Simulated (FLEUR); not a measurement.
# Collinear magnetic orders of CeZn with FLEUR, part 2 of 3

Wanted: the moments of CeZn and the energy of each order that was tried.

FLEUR MaX-R8.1; PBE with U = 6 eV on Ce f; all-electron FLAPW, Dirac cores, scalar-relativistic bands.

So far, largest spin moment in the muffin-tin sphere (μB): step 2 (start 1: ferro +) 1.07.

### 3. Start 2: antiferro q=(0,0,1/2) +-

Another pattern of signs weighs the neighbour shells otherwise.

This order needs a doubled cell of 4 atoms. The mesh is halved along the doubled vector, so that both cells sample the same points. The k list default-1 (kpts.xml, not shown) is a Γ-centred 6×6×3 mesh.

inp.xml

```
<?xml version="1.0" encoding="UTF-8" standalone="no"?>
<fleurInput fleurInputVersion="0.39">
   <comment>
      CeZn
   </comment>
   <calculationSetup>
      <cutoffs Kmax="3.6" Gmax="10.8" GmaxXC="10.8" numbands="0"/>
      <scfLoop itmax="130" minDistance="0.0001" maxIterBroyd="15" imix="Anderson" alpha="0.05" precondParam="0.0" spinf="2.0" sdNocoIR="T"/>
      <coreElectrons ctail="T" frcor="F" kcrel="0" coretail_lmax="0"/>
      <xcFunctional name="pbe" relativisticCorrections="F"/>
      <magnetism jspins="2"/>
      <soc l_soc="F" theta="0.0" phi="0.0" spav="F"/>
      <expertModes spex="0" secvar="F"/>
      <geometryOptimization l_f="F" forcealpha="1.0" forcemix="BFGS" epsdisp="0.00001" epsforce="0.00001"/>
      <ldaU l_linMix="F" mixParam="0.05" spinf="1.0"/>
   </calculationSetup>
   <cell>
      <bzIntegration valenceElectrons="48.0" mode="hist" fermiSmearingEnergy="0.00293995">
         <kPointListSelection listName="default-1"/>
         <xi:include xmlns:xi="http://www.w3.org/2001/XInclude" href="kpts.xml"> </xi:include>
      </bzIntegration>
      <xi:include xmlns:xi="http://www.w3.org/2001/XInclude" href="sym.xml"> </xi:include>
      <bulkLattice scale="1.0">
         <bravaisMatrix>
            <row-1>    6.9919866610200003     0.0000000000000000     0.0000000000000000</row-1>
            <row-2>    0.0000000000000000     6.9919866610200003     0.0000000000000000</row-2>
            <row-3>    0.0000000000000000     0.0000000000000000    13.9839733220400007</row-3>
         </bravaisMatrix>
      </bulkLattice>
   </cell>
   <atomSpecies>
      <species name="Cerium (Ce1.000" element="Ce" atomicNumber="58">
         <mtSphere radius="2.8" gridPoints="925" logIncrement="0.014"/>
         <atomicCutoffs lmax="10" lnonsphr="8"/>
         <electronConfig flipSpins="F">
            <coreConfig>(1s1/2) (2s1/2) (2p1/2) (2p3/2) (3s1/2) (3p1/2) (3p3/2) (4s1/2) (3d3/2) (3d5/2) (4p1/2) (4p3/2) (4d3/2) (4d5/2)</coreConfig>
            <valenceConfig>(5s1/2) (5p1/2) (5p3/2) (6s1/2) (5d3/2) (5d5/2) (4f5/2) (4f7/2)</valenceConfig>
            <stateOccupation state="(5d3/2)" spinUp="0.2" spinDown="0.2"/>
            <stateOccupation state="(5d5/2)" spinUp="0.3" spinDown="0.3"/>
            <stateOccupation state="(4f5/2)" spinUp="0.4285714285714" spinDown="0.0"/>
            <stateOccupation state="(4f7/2)" spinUp="0.5714285714286" spinDown="0.0"/>
         </electronConfig>
         <energyParameters s="6" p="6" d="5" f="4"/>
         <ldaU l="3" U="6.0" J="0.0" l_amf="F"/>
         <lo type="SCLO" l="0" n="5" eDeriv="0"/>
         <lo type="SCLO" l="1" n="5" eDeriv="0"/>
      </species>
      <species name="Cerium (Ce-1.000" element="Ce" atomicNumber="58">
         <mtSphere radius="2.8" gridPoints="925" logIncrement="0.014"/>
         <atomicCutoffs lmax="10" lnonsphr="8"/>
         <electronConfig flipSpins="F">
            <coreConfig>(1s1/2) (2s1/2) (2p1/2) (2p3/2) (3s1/2) (3p1/2) (3p3/2) (4s1/2) (3d3/2) (3d5/2) (4p1/2) (4p3/2) (4d3/2) (4d5/2)</coreConfig>
            <valenceConfig>(5s1/2) (5p1/2) (5p3/2) (6s1/2) (5d3/2) (5d5/2) (4f5/2) (4f7/2)</valenceConfig>
            <stateOccupation state="(5d3/2)" spinUp="0.2" spinDown="0.2"/>
            <stateOccupation state="(5d5/2)" spinUp="0.3" spinDown="0.3"/>
            <stateOccupation state="(4f5/2)" spinUp="0.0" spinDown="0.4285714285714"/>
            <stateOccupation state="(4f7/2)" spinUp="0.0" spinDown="0.5714285714286"/>
         </electronConfig>
         <energyParameters s="6" p="6" d="5" f="4"/>
         <ldaU l="3" U="6.0" J="0.0" l_amf="F"/>
         <lo type="SCLO" l="0" n="5" eDeriv="0"/>
         <lo type="SCLO" l="1" n="5" eDeriv="0"/>
      </species>
      <species name="Zinc (Zn)" element="Zn" atomicNumber="30">
         <mtSphere radius="2.8" gridPoints="925" logIncrement="0.014"/>
         <atomicCutoffs lmax="10" lnonsphr="8"/>
         <electronConfig flipSpins="F">
            <coreConfig>(1s1/2) (2s1/2) (2p1/2) (2p3/2) (3s1/2) (3p1/2) (3p3/2)</coreConfig>
            <valenceConfig>(4s1/2) (3d3/2) (3d5/2)</valenceConfig>
         </electronConfig>
         <energyParameters s="4" p="4" d="3" f="4"/>
      </species>
   </atomSpecies>
   <atomGroups>
      <atomGroup species="Cerium (Ce1.000">
         <relPos label="                   1">1.000/2.000 1.000/2.000 .0000000000</relPos>
         <force calculate="T" relaxXYZ="TTT"/>
      </atomGroup>
      <atomGroup species="Cerium (Ce-1.000">
         <relPos label="                   2">1.000/2.000 1.000/2.000 1.000/2.000</relPos>
         <force calculate="T" relaxXYZ="TTT"/>
      </atomGroup>
      <atomGroup species="Zinc (Zn)">
         <relPos label="                   3">.0000000000 .0000000000 -1.000/4.000</relPos>
         <relPos label="                   4">.0000000000 .0000000000 1.000/4.000</relPos>
         <force calculate="T" relaxXYZ="TTT"/>
      </atomGroup>
   </atomGroups>
   <output dos="F" band="F" slice="F">
      <bandDOS minEnergy="-.5*Htr" maxEnergy="0.5*Htr" sigma="0.015" storeEVData="T"/>
      <plotting iplot="0" polar="F">
         <plot TwoD="T" vec1="  1.0  0.0  0.0" vec2="  0.0  1.0  0.0" vec3="  0.0  0.0  1.0" zero="  0.0  0.0  0.0" file="plot"/>
      </plotting>
      <moessbauerParams electricFieldGradient="F" isomerShift="F" coreHyperfine="F" valenceHyperfine="F"/>
   </output>
</fleurInput>
```

crystal.txt

```
CeZn
&input film=F cartesian=F /
3.70000000000  0.00000000000  0.00000000000
0.00000000000  3.70000000000  0.00000000000
0.00000000000  0.00000000000  7.40000000000
1.8897261246
1.0 1.0 1.0

4
58 0.50000000000  0.50000000000  0.25000000000 : 1.000
58 0.50000000000  0.50000000000  0.75000000000 : -1.000
30 0.00000000000  0.00000000000  0.00000000000
30 0.00000000000  0.00000000000  0.50000000000

&kpt div1=6 div2=6 div3=3 gamma=T /
```

Launch:

```sh
OMP_NUM_THREADS=1 inpgen -f crystal.txt > inpgen.log  # inp.xml is then edited as shown
OMP_NUM_THREADS=1 mpirun -n 4 fleur_MPI > fleur.log
```

Log:

```text
[banner, memory and clock lines left out]
Welcome to FLEUR        (www.flapw.de)
      MaX-Release 8.1          (www.max-centre.eu)

 ========== k-point set info ==========
 Selected k-point list: default-1
 k-point list type: mesh
 6 x 6 x 3
 Number of k points: 20

 ------------Calculation Setup---------------------------
 Number of PE/node        :            4
 Number of OMP-threads    :            1
 k-points in parallel     :            4
 pe's per k-point         :            1
 No of k-point loops      :            5
 Eigenvalue solver        :       lapack
 Number of basis functions:          584
 Approximate size of matrices (H+S) per k-point:         0.005 GB
 Iteration:     1   Distance:      18.91826527 me/bohr^3
 Iteration:     2   Distance:      17.60237522 me/bohr^3
 Iteration:     3   Distance:      10.97917257 me/bohr^3
 Iteration:     4   Distance:       5.42152010 me/bohr^3
 Iteration:     5   Distance:       1.83464367 me/bohr^3
 Iteration:     6   Distance:       0.35232579 me/bohr^3
 Iteration:     7   Distance:       0.35922607 me/bohr^3
 Iteration:     8   Distance:       0.12050252 me/bohr^3
 Iteration:     9   Distance:       0.08547386 me/bohr^3
 Iteration:    10   Distance:       0.03787195 me/bohr^3
 Iteration:    11   Distance:       0.01789259 me/bohr^3
 Iteration:    12   Distance:       0.00346611 me/bohr^3
 Iteration:    13   Distance:       0.00270033 me/bohr^3
 Iteration:    14   Distance:       0.00208985 me/bohr^3
 Iteration:    15   Distance:       0.00192793 me/bohr^3
 Iteration:    16   Distance:       0.00156079 me/bohr^3
 Iteration:    17   Distance:       0.00105470 me/bohr^3
 Iteration:    18   Distance:       0.00075027 me/bohr^3
 Iteration:    19   Distance:       0.00064108 me/bohr^3
 Iteration:    20   Distance:       0.00033619 me/bohr^3
 Iteration:    21   Distance:       0.00019366 me/bohr^3
 Iteration:    22   Distance:       0.00039762 me/bohr^3
 Iteration:    23   Distance:       0.00007487 me/bohr^3

 ********************************************************************
 Run finished successfully
 Stop message:
   all done
 ********************************************************************

--- out.xml (last complete iteration) ---
<iteration numberForCurrentRun="   23" overallNumber="   23">
         [... left out ...]
         <bandgap value="0.0462091833" units="eV"/>
         <sumValenceSingleParticleEnergies value="-3.5869230513" units="Htr"/>
         <FermiEnergy value="0.3176708142" units="Htr"/>
         <valenceDensity>
            <mtCharges spin="1">
               <mtCharge atomType="1" total="5.3585519" s="1.0488555" p="2.8506689" d="0.4675886" f="0.9903607"/>
               <mtCharge atomType="2" total="4.3330645" s="1.0458734" p="2.8437868" d="0.4202016" f="0.0221695"/>
               <mtCharge atomType="3" total="5.8327111" s="0.5171998" p="0.3574169" d="4.9502837" f="0.0055421"/>
            </mtCharges>
            <mtCharges spin="2">
               <mtCharge atomType="1" total="4.3330656" s="1.0458733" p="2.8437870" d="0.4202025" f="0.0221696"/>
               <mtCharge atomType="2" total="5.3585537" s="1.0488555" p="2.8506687" d="0.4675905" f="0.9903607"/>
               <mtCharge atomType="3" total="5.8327113" s="0.5171997" p="0.3574171" d="4.9502838" f="0.0055421"/>
            </mtCharges>
            <spinDependentCharge spin="1" total="23.9999968" interstitial="2.6429582" mtSpheres="21.3570386"/>
            <spinDependentCharge spin="2" total="24.0000032" interstitial="2.6429613" mtSpheres="21.3570420"/>
            <totalCharge value="48.0000000000"/>
         </valenceDensity>
         [... left out ...]
         <magneticMomentsInMTSpheres units="muBohr">
            <globalMagMoment atomType="1" vec="0.00000   0.00000   1.02549"/>
            <localMagMoment atomType="1" vec="0.00000   0.00000   1.02549"/>
            <globalMagMoment atomType="2" vec="0.00000   0.00000  -1.02549"/>
            <localMagMoment atomType="2" vec="0.00000   0.00000  -1.02549"/>
            <globalMagMoment atomType="3" vec="0.00000   0.00000   0.00000"/>
            <localMagMoment atomType="3" vec="0.00000   0.00000   0.00000"/>
         </magneticMomentsInMTSpheres>
         [... left out ...]
         <totalEnergy value="   -21322.9775650684" units="Htr">
            <sumOfEigenvalues value="   -12994.0546944109">
               <coreElectrons value="-12990.4677713596"/>
               <valenceElectrons value="-3.5869230513"/>
            </sumOfEigenvalues>
            <densityCoulombPotentialIntegral value="-34940.3367148804"/>
            <densityEffectivePotentialIntegral value="-35676.0753699785"/>
            <chargeDenXCDenIntegral value="-563.9751676228"/>
            <FockExchangeEnergyValence value="0.0000000000"/>
            <FockExchangeEnergyCore value="0.0000000000"/>
         [... left out ...]
            <dftUCorrection value="-0.2069593339"/>
            <tkbTimesEntropy value="0.0037174966"/>
            <freeEnergy value="-21322.9812825649"/>
            <extrapolationTo0K value="-21322.9794238166"/>
         </totalEnergy>
         [... left out ...]
         <ldaUDensityMatrixConvergence>
            <distance spin="1" distance="0.000000"/>
            <distance spin="2" distance="0.000000"/>
         </ldaUDensityMatrixConvergence>
         <densityConvergence units="me/bohr^3">
            <chargeDensity spin="1" distance="0.0000507809"/>
            <chargeDensity spin="2" distance="0.0000508100"/>
            <overallChargeDensity distance="0.0000748737"/>
            <spinDensity distance="0.0000686633"/>
         </densityConvergence>
      </iteration>
```

Wall time 47 s (4 MPI ranks of Arm Neoverse V1, shared host); peak memory 0.33 GiB; 3.1 min of CPU time.

Spin moment in the muffin-tin sphere by atom:

```csv
atom,spin moment in the muffin-tin sphere (μB)
Ce1,1.03
Ce2,-1.03
Zn3,0.00
Zn4,0.00
```

This step gave:

* free energy: -580227.8796 eV
* program's band gap on this mesh (in a metal only a level spacing): 0.04621 eV
* magnetization: 0 μB
* final state: antiferromagnetic

It lies 1.85 meV a seeded atom over the first start, and its largest moment is 1.03 μB against 1.07 μB.

### 4. Order 3, typed as antiferro q=(0,1/2,1/2) +-

Reversing part of the moments tests the sign of the couplings between them.

This order needs a doubled cell of 4 atoms. The mesh is halved along the doubled vector, so that both cells sample the same points. The k list default-1 (kpts.xml, not shown) is a Γ-centred 6×3×6 mesh.

Edit inp.xml of step 3 so:

```diff
@@ -25,4 +25,4 @@
             <row-1>    6.9919866610200003     0.0000000000000000     0.0000000000000000</row-1>
-            <row-2>    0.0000000000000000     6.9919866610200003     0.0000000000000000</row-2>
-            <row-3>    0.0000000000000000     0.0000000000000000    13.9839733220400007</row-3>
+            <row-2>    0.0000000000000000    13.9839733220400007     0.0000000000000000</row-2>
+            <row-3>    0.0000000000000000     6.9919866610200003     6.9919866610200003</row-3>
          </bravaisMatrix>
@@ -75,3 +75,3 @@
       <atomGroup species="Cerium (Ce1.000">
-         <relPos label="                   1">1.000/2.000 1.000/2.000 .0000000000</relPos>
+         <relPos label="                   1">1.000/2.000 .0000000000 1.000/2.000</relPos>
          <force calculate="T" relaxXYZ="TTT"/>
@@ -83,4 +83,4 @@
       <atomGroup species="Zinc (Zn)">
-         <relPos label="                   3">.0000000000 .0000000000 -1.000/4.000</relPos>
-         <relPos label="                   4">.0000000000 .0000000000 1.000/4.000</relPos>
+         <relPos label="                   3">.0000000000 .0000000000 .0000000000</relPos>
+         <relPos label="                   4">.0000000000 1.000/2.000 .0000000000</relPos>
          <force calculate="T" relaxXYZ="TTT"/>
```

crystal.txt

```
CeZn
&input film=F cartesian=F /
3.70000000000  0.00000000000  0.00000000000
0.00000000000  7.40000000000  0.00000000000
0.00000000000  3.70000000000  3.70000000000
1.8897261246
1.0 1.0 1.0

4
58 0.50000000000  0.00000000000  0.50000000000 : 1.000
58 0.50000000000  0.50000000000  0.50000000000 : -1.000
30 0.00000000000  0.00000000000  0.00000000000
30 0.00000000000  0.50000000000  0.00000000000

&kpt div1=6 div2=3 div3=6 gamma=T /
```

Log:

```text
[banner, memory and clock lines left out]
Welcome to FLEUR        (www.flapw.de)
      MaX-Release 8.1          (www.max-centre.eu)

 ========== k-point set info ==========
 Selected k-point list: default-1
 k-point list type: mesh
 6 x 3 x 6
 Number of k points: 32

 [... set-up left out ...]
 Iteration:     1   Distance:      18.91290911 me/bohr^3
 Iteration:     2   Distance:      17.59715265 me/bohr^3
 Iteration:     3   Distance:      10.97597346 me/bohr^3
 Iteration:     4   Distance:       5.42133815 me/bohr^3
 Iteration:     5   Distance:       1.84002485 me/bohr^3
[...]
[... left out ...]
            <freeEnergy value="-21322.9813899666"/>
            <extrapolationTo0K value="-21322.9795373991"/>
         </totalEnergy>
         [... left out ...]
         <ldaUDensityMatrixConvergence>
            <distance spin="1" distance="0.000001"/>
            <distance spin="2" distance="0.000001"/>
         </ldaUDensityMatrixConvergence>
         <densityConvergence units="me/bohr^3">
            <chargeDensity spin="1" distance="0.0000310354"/>
            <chargeDensity spin="2" distance="0.0000456541"/>
            <overallChargeDensity distance="0.0000471107"/>
            <spinDensity distance="0.0000622541"/>
         </densityConvergence>
      </iteration>
```

It took 68 s on 4 MPI ranks; peak memory 0.38 GiB.

Spin moment in the muffin-tin sphere by atom:

```csv
atom,spin moment in the muffin-tin sphere (μB)
Ce1,1.03
Ce2,-1.03
Zn3,0.00
Zn4,0.00
```

Numbers from this step:

```
free energy                                                       : -580227.8825 eV
program's band gap on this mesh (in a metal only a level spacing) : 0.02380 eV
magnetization                                                     : 0 μB
final state                                                       : antiferromagnetic
```

It lies 0.392 meV a seeded atom over the first start, and its largest moment is 1.03 μB against 1.07 μB.

### 5. Energies of the orders

Free energies are divided by the number of seeded atoms, so that cells of unlike size compare. Wavevectors q in the names are fractions of the primitive cell's reciprocal vectors.

Orders:

```csv
start,final state,typed order kept,energy over the lowest (meV a seeded atom),largest sphere moment (μB),net moment (μB a primitive cell),mesh matched,CPU time (s)
ferro +,ferromagnetic,yes,0,1.072,1.213,yes,69.19
"antiferro q=(0,0,1/2) +-",antiferromagnetic,yes,1.853,1.025,0,yes,188.3
"antiferro q=(0,1/2,1/2) +-",antiferromagnetic,yes,0.3915,1.026,0,yes,273.3
```

(Part 2 of 3 ends here.)

[Logs and program files are shortened in this print: banners, set-up blocks, solver, clock and traceback lines can be left out without a mark of their own.]

[Logs are printed without paths, hosts, clocks, repeated set-up lines and the standing remarks that a program may print on its own settings, such as how far it seeks lower states.]

[Hosts, paths, dates, database ids (printed as entryN), source tags and the programs' standing remarks are cut or masked in the printed files.]

[Where a cell is said to come from a database of computed structures, the database is the Materials Project.]
